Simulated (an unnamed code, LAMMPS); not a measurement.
## Aqueous Li+ and HSO4-, 4.9 mol of salt per kg of water at 330 K (163 atoms): a reference run and its variants

Density of this cell: 1.29 g/cm³. The cell holds 163 atoms: 61 O, 4 S, 94 H and 4 Li. Cell: a = 11.654 Å, b = 11.654 Å, c = 11.654 Å, α = 90.0°, β = 90.0°, γ = 90.0°. 45 H2O, 4 Li+, 4 HSO4- placed at random, at 1.29 g/cm³; overlaps pushed apart, then 10 ps at 420 K with Joung-Cheatham ions (J. Phys. Chem. B 112, 9020 (2008)); MMFF94 bonds, angles, torsions, charges and radii (Halgren, J. Comput. Chem. 17, 490 (1996)) in harmonic and 12-6 forms; SPC/E water (Berendsen, Grigera and Straatsma, J. Phys. Chem. 91, 6269 (1987)). Snapshot after 20 ps at 330 K and fixed volume.

Geometry: as in the input.

Reference run: Kohn-Sham DFT, PBE+D4, PAW (set soft_2), plane waves (unnamed code), cutoff 420 eV, Γ point, fixed occupations.

```
r.m.s. force component                           : 0.7706 eV/Å
pressure                                         : 0.4325 GPa
gap (highest filled to lowest empty level) : 3.885 eV
SCF cycles                                       : 9
time                                             : 10 s on 8 threads of Intel Xeon Platinum 8488C (Sapphire Rapids), shared host
```

Variants, in no order:
A. norm-conserving potentials (1240 eV)
B. cutoff 600 eV
C. k-mesh 2×2×2
D. functional PBEsol+D4

Q: Order the variants from the smallest to the largest r.m.s. change of the forces.

C, B, A, D.

| variant | Δ force, r.m.s. (meV/Å) | share of r.m.s. force (%) |
| --- | --- | --- |
| C. k-mesh 2×2×2 | 0.927 | 0.120 |
| B. cutoff 600 eV | 7.93 | 1.03 |
| A. norm-conserving potentials (1240 eV) | 22.3 | 2.89 |
| D. functional PBEsol+D4 | 120 | 15.6 |

[Logs are printed without paths, hosts, clocks, repeated set-up lines and the standing remarks that a program may print on its own settings, such as how far it seeks lower states.]

[Hosts, paths, dates, database ids (printed as entryN), source tags and the programs' standing remarks are cut or masked in the printed files.]

[The MMFF94 radii named for the starting cell were scaled by 0.96; in molecules described by MMFF94, hydrogen bound to N, O or S took a small fixed 12-6 site in their place.]
